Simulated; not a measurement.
**Phonons of SnSb (F-43m) against volume**

Aim: how the phonons of SnSb (F-43m) shift with volume, and the thermal expansion that follows.

Program: an electronic-structure code. Level of theory: DFT PBEsol, scalar-relativistic, plane waves, PAW; PAW set soft_1. Results are calculated unless marked as measured.

This is a report of a sequence of runs, with most program output left out.

## Step 1: The structure

Symmetry: F-43m, No. 216, cubic system. Conventional cell: a = 6.772 Å, b = 6.772 Å, c = 6.772 Å, α = 90.00°, β = 90.00°, γ = 90.00°. Nearest to Sn lie 4 Sb at 2.93 Å. Nearest to Sb lie 4 Sn at 2.93 Å. Farther neighbours are not listed.

## Step 2: Phonons on a q mesh

The cell comes from relaxations at this level that are not shown. Stability and thermal properties need the whole zone. Linear response on a 4×4×4 q mesh gives force constants as far as a supercell of that size would.

File input.yaml:

```yaml
crystal:
  lattice:
    - [0.0, 3.3859000584, 3.3859000584]
    - [3.3859000584, 0.0, 3.3859000584]
    - [3.3859000584, 3.3859000584, 0.0]
  atoms:
    - { symbol: Sn, position: [0.0, 0.0, 0.0] }
    - { symbol: Sb, position: [0.75, 0.75, 0.75] }
kpoints:
  mp_grid: { grid: [12, 12, 12] }
hamiltonian:
  xc: pbesol
  pseudopotentials: { kind: paw, paw: { folder: soft_1 }, xc_functional: pbe }
scf:
  occupations: { method: methfessel_paxton, width: 0.2 }
output:
  eigenvalues: true
phonons:
  method: dfpt
  qmesh: [4, 4, 4]
  temperatures: { t_max: 1000, t_step: 50 }
  qpath:
    path:
      - [[0.0, 0.0, 0.0], [-0.5, -0.5, 0.0], [-0.375, -0.375, 0.25]]
      - [[-0.375, 0.0, 0.375], [0.0, 0.0, 0.0], [0.0, 0.0, 0.5], [-0.5, -0.25, 0.25], [-0.5, -0.5, 0.0]]
    npoints: 10
```

On the command line:

```sh
dft run input.yaml --threads 4 --pin off --max-ram 10240MiB --backend cpu --events-out ev --progress --plain --runs-dir out
```

The job ended after 11 min (4 threads of Arm Neoverse V1, shared host; peak memory 5.4 GiB; 42 min of CPU time).

This step gave:

```
volume per atom                                         : 38.82 Å³
gap on the k-mesh                                       : 0 eV
sum-rule residual before enforcement                    : 4.48e-5 eV/Å²
lowest frequency on the path                            : -38.04 cm⁻¹
point group                                             : -43m
highest frequency on the path or at a solved wavevector : 144.9 cm⁻¹
highest optical mode at the zone centre (no LO-TO term) : 136.7 cm⁻¹
lowest optical zone-centre mode                         : 136.7 cm⁻¹
lowest mode on the q mesh (acoustic modes at Γ apart)   : -35.6 cm⁻¹
```

Frequencies (cm⁻¹) solved at each irreducible wavevector; negative means imaginary. Frequencies by wavevector, by row:

| q in reciprocal lattice units | star | mode 1 | mode 2 | mode 3 | mode 4 | mode 5 | mode 6 |
| --- | --- | --- | --- | --- | --- | --- | --- |
| 0 0 0 | 1 | 0 | 0 | 0 | 136.7 | 136.7 | 136.7 |
| 0 0 0.25 | 8 | -13.6 | -13.6 | 16.1 | 131.7 | 141 | 141 |
| 0 0 -0.5 | 4 | -14.8 | -14.8 | 73.8 | 92.9 | 140.2 | 140.2 |
| 0 0.25 0.25 | 6 | -25.5 | -25.5 | 39.2 | 113.7 | 143.7 | 143.7 |
| 0 0.25 -0.5 | 24 | -24.8 | -21.4 | 63 | 104.8 | 125 | 134.1 |
| 0 0.25 -0.25 | 12 | -35.6 | -19.1 | 49.1 | 116 | 122.3 | 138.6 |
| 0 -0.5 -0.5 | 3 | 22.6 | 22.6 | 68.5 | 107.2 | 128.4 | 128.4 |
| 0.25 -0.5 -0.25 | 6 | -32.7 | -16.6 | 68.5 | 112.3 | 117.3 | 121 |

Symmetry leaves 8 wavevectors to solve. The lowest mode among them, the acoustic zeros apart, lies at q = (0, 0.25, -0.25) and is imaginary, 35.6i cm⁻¹, so the energy falls along it.

## Step 3: Relaxing at another volume, volume ratio 0.97

The volume is scaled by 0.97 and held; symmetry leaves nothing to relax, so this is a single point. The modes can then be followed against volume.

input.yaml, the sections that differ from step 2:

```yaml
crystal:
  lattice:
    - [0.0, 3.3516967093, 3.3516967093]
    - [3.3516967093, 0.0, 3.3516967093]
    - [3.3516967093, 3.3516967093, 0.0]
  atoms:
    - { symbol: Sn, position: [0.0, 0.0, 0.0] }
    - { symbol: Sb, position: [0.75, 0.75, 0.75] }
output:
  forces: true
  stress: true
  eigenvalues: true
# kpoints, hamiltonian, scf: as in step 2
# phonons: removed
```

Wall time 3.3 s (4 threads); peak memory 0.44 GiB.

Numbers from this step:

```yaml
pressure: 1.063 GPa
volume_per_atom: 37.65 Å³
```

The run ends at a pressure of 1.06 GPa.

## Step 4: Phonons at the other volume, volume ratio 0.97

The phonons are repeated at this volume on the same k and q meshes.

Edit input.yaml of step 3 so:

```diff
@@ -16,4 +16,11 @@
 output:
-  forces: true
-  stress: true
   eigenvalues: true
+phonons:
+  method: dfpt
+  qmesh: [4, 4, 4]
+  temperatures: { t_max: 1000, t_step: 50 }
+  qpath:
+    path:
+      - [[0.0, 0.0, 0.0], [-0.5, -0.5, 0.0], [-0.375, -0.375, 0.25]]
+      - [[-0.375, 0.0, 0.375], [0.0, 0.0, 0.0], [0.0, 0.0, 0.5], [-0.5, -0.25, 0.25], [-0.5, -0.5, 0.0]]
+    npoints: 10
```

The job ended after 9.3 min (4 threads; peak memory 5.2 GiB; 37 min of CPU time).

This step gave:

```yaml
sum_rule_residual_before_enforcement: 4.70e-5 eV/Å²
lowest_frequency_on_the_path: -43.05 cm⁻¹
highest_frequency_on_the_path_or_at_a_solved_wavevector: 151.3 cm⁻¹
highest_optical_mode_at_the_zone_centre_no_lo_to_term: 143.3 cm⁻¹
lowest_optical_zone_centre_mode: 143.3 cm⁻¹
lowest_mode_on_the_q_mesh_acoustic_modes_at_gamma_apart: -39.85 cm⁻¹
```

Frequencies (cm⁻¹) solved at each irreducible wavevector; negative means imaginary. Frequencies by wavevector, by row:

| q in reciprocal lattice units | star | mode 1 | mode 2 | mode 3 | mode 4 | mode 5 | mode 6 |
| --- | --- | --- | --- | --- | --- | --- | --- |
| 0 0 0 | 1 | 0 | 0 | 0 | 143.3 | 143.3 | 143.3 |
| 0 0 0.25 | 8 | -17.9 | -17.9 | 17.3 | 137.3 | 147.4 | 147.4 |
| 0 0 -0.5 | 4 | -20.7 | -20.7 | 79.8 | 98 | 147.1 | 147.1 |
| 0 0.25 0.25 | 6 | -29.6 | -29.6 | 40.3 | 117.6 | 150.1 | 150.1 |
| 0 0.25 -0.5 | 24 | -31.1 | -28.8 | 67.7 | 109.1 | 131.2 | 141.2 |
| 0 0.25 -0.25 | 12 | -38.3 | -25.8 | 51.1 | 121 | 128.5 | 145.6 |
| 0 -0.5 -0.5 | 3 | 9 | 9 | 74.7 | 108.2 | 136 | 136 |
| 0.25 -0.5 -0.25 | 6 | -39.9 | -29.7 | 73.7 | 115.5 | 123.9 | 128.7 |

The highest optical mode at the zone centre (no LO-TO term) is 143.3 cm⁻¹, +6.7 cm⁻¹ against the base run.

## Step 5: Relaxing at another volume, volume ratio 1.03

The volume is scaled by 1.03 and held; symmetry leaves nothing to relax, so this is a single point. The modes can then be followed against volume.

input.yaml, the sections that differ from step 4:

```yaml
crystal:
  lattice:
    - [0.0, 3.4194260017, 3.4194260017]
    - [3.4194260017, 0.0, 3.4194260017]
    - [3.4194260017, 3.4194260017, 0.0]
  atoms:
    - { symbol: Sn, position: [0.0, 0.0, 0.0] }
    - { symbol: Sb, position: [0.75, 0.75, 0.75] }
output:
  forces: true
  stress: true
  eigenvalues: true
# kpoints, hamiltonian, scf: as in step 4
# phonons: removed
```

Elapsed: 3.6 s, on 4 threads; peak memory 0.45 GiB; 13 s of CPU time.

This step gave:

* pressure: -0.9054 GPa
* volume per atom: 39.98 Å³

The run ends at a pressure of -0.91 GPa.

## Step 6: Phonons at the other volume, volume ratio 1.03

Edit input.yaml of step 5 so:

```diff
@@ -16,4 +16,11 @@
 output:
-  forces: true
-  stress: true
   eigenvalues: true
+phonons:
+  method: dfpt
+  qmesh: [4, 4, 4]
+  temperatures: { t_max: 1000, t_step: 50 }
+  qpath:
+    path:
+      - [[0.0, 0.0, 0.0], [-0.5, -0.5, 0.0], [-0.375, -0.375, 0.25]]
+      - [[-0.375, 0.0, 0.375], [0.0, 0.0, 0.0], [0.0, 0.0, 0.5], [-0.5, -0.25, 0.25], [-0.5, -0.5, 0.0]]
+    npoints: 10
```

Wall time 11 min (4 threads); peak memory 5.5 GiB; 43 min of CPU time.

This step gave:

```yaml
sum_rule_residual_before_enforcement: 3.94e-5 eV/Å²
lowest_frequency_on_the_path: -35.62 cm⁻¹
highest_frequency_on_the_path_or_at_a_solved_wavevector: 139 cm⁻¹
highest_optical_mode_at_the_zone_centre_no_lo_to_term: 130.8 cm⁻¹
lowest_optical_zone_centre_mode: 130.8 cm⁻¹
lowest_mode_on_the_q_mesh_acoustic_modes_at_gamma_apart: -33.05 cm⁻¹
```

The highest optical mode at the zone centre (no LO-TO term) is 130.8 cm⁻¹, -5.9 cm⁻¹ against the base run.

## Step 7: Grüneisen parameters

The Grüneisen parameter of a mode is minus the logarithmic change of its frequency with volume, −d ln ω / d ln V; weighted by heat capacity it gives the expansion.

Numbers from this step:

- bulk modulus: 32.8 GPa

Phonon branches along the path, in cm⁻¹:

| point | branch 1 | branch 2 | branch 3 | branch 4 | branch 5 | branch 6 |
| --- | --- | --- | --- | --- | --- | --- |
| Γ | 0 | 0 | 0 | 137 | 137 | 137 |
| halfway | -26 | -26 | 39 | 114 | 144 | 144 |
| X | 23 | 23 | 68 | 107 | 128 | 128 |
| halfway | 12 | 16 | 68 | 109 | 123 | 129 |
| U | -23 | 13 | 61 | 109 | 114 | 132 |
| jump to K | -23 | 13 | 61 | 109 | 114 | 132 |
| halfway | -38 | 7 | 37 | 127 | 135 | 139 |
| Γ | 0 | 0 | 0 | 137 | 137 | 137 |
| halfway | -14 | -14 | 16 | 132 | 141 | 141 |
| L | -15 | -15 | 74 | 93 | 140 | 140 |
| halfway | -33 | -8 | 64 | 99 | 126 | 134 |
| W | -33 | -17 | 68 | 112 | 117 | 121 |
| halfway | -18 | 11 | 69 | 110 | 123 | 125 |
| X | 23 | 23 | 68 | 107 | 128 | 128 |

The same for volume x 0.97:

| point | branch 1 | branch 2 | branch 3 | branch 4 | branch 5 | branch 6 |
| --- | --- | --- | --- | --- | --- | --- |
| Γ | 0 | 0 | 0 | 143 | 143 | 143 |
| X | 9 | 9 | 75 | 108 | 136 | 136 |
| U | -31 | -17 | 66 | 112 | 121 | 139 |
| K | -31 | -17 | 66 | 112 | 121 | 139 |
| Γ | 0 | 0 | 0 | 143 | 143 | 143 |
| L | -21 | -21 | 80 | 98 | 147 | 147 |
| W | -40 | -30 | 74 | 116 | 124 | 129 |
| X | 9 | 9 | 75 | 108 | 136 | 136 |

The same for volume x 1.03:

| point | branch 1 | branch 2 | branch 3 | branch 4 | branch 5 | branch 6 |
| --- | --- | --- | --- | --- | --- | --- |
| Γ | 0 | 0 | 0 | 131 | 131 | 131 |
| X | 30 | 30 | 64 | 106 | 121 | 121 |
| U | -11 | 24 | 58 | 106 | 109 | 125 |
| K | -11 | 24 | 58 | 106 | 109 | 125 |
| Γ | 0 | 0 | 0 | 131 | 131 | 131 |
| L | -5 | -5 | 66 | 91 | 134 | 134 |
| W | -24 | 17 | 64 | 109 | 112 | 114 |
| X | 30 | 30 | 64 | 106 | 121 | 121 |

## Step 8: Summary of results

```
bulk modulus : 32.8 GPa
```

No expansion is given, because modes are imaginary at one volume or more. The highest optical mode at Γ goes from 143 to 131 cm⁻¹ as the cell grows, a Grüneisen parameter of 1.53. Branches are matched by rank, so values near crossings are rough. Where the functional closes the gap at Γ, the partly filled states at that one point of a Γ-centred mesh soften the zone-centre modes by up to a few per cent. With no gap, or one that is small against the smearing, the frequencies hang on the k mesh and the smearing, most of all near Kohn anomalies. The phonon runs are without spin polarisation, although the cell has an odd electron count. Spin-orbit coupling is left out, which can matter for the heavy elements here. The PAW files were made for PBE and serve the other functionals too. A phonon run warned that its eigensolver left some bands unconverged in a pass.

[Logs are printed without paths, hosts, clocks, repeated set-up lines and the standing remarks that a program may print on its own settings, such as how far it seeks lower states.]

[Hosts, paths, dates, database ids (printed as entryN), source tags and the programs' standing remarks are cut or masked in the printed files.]
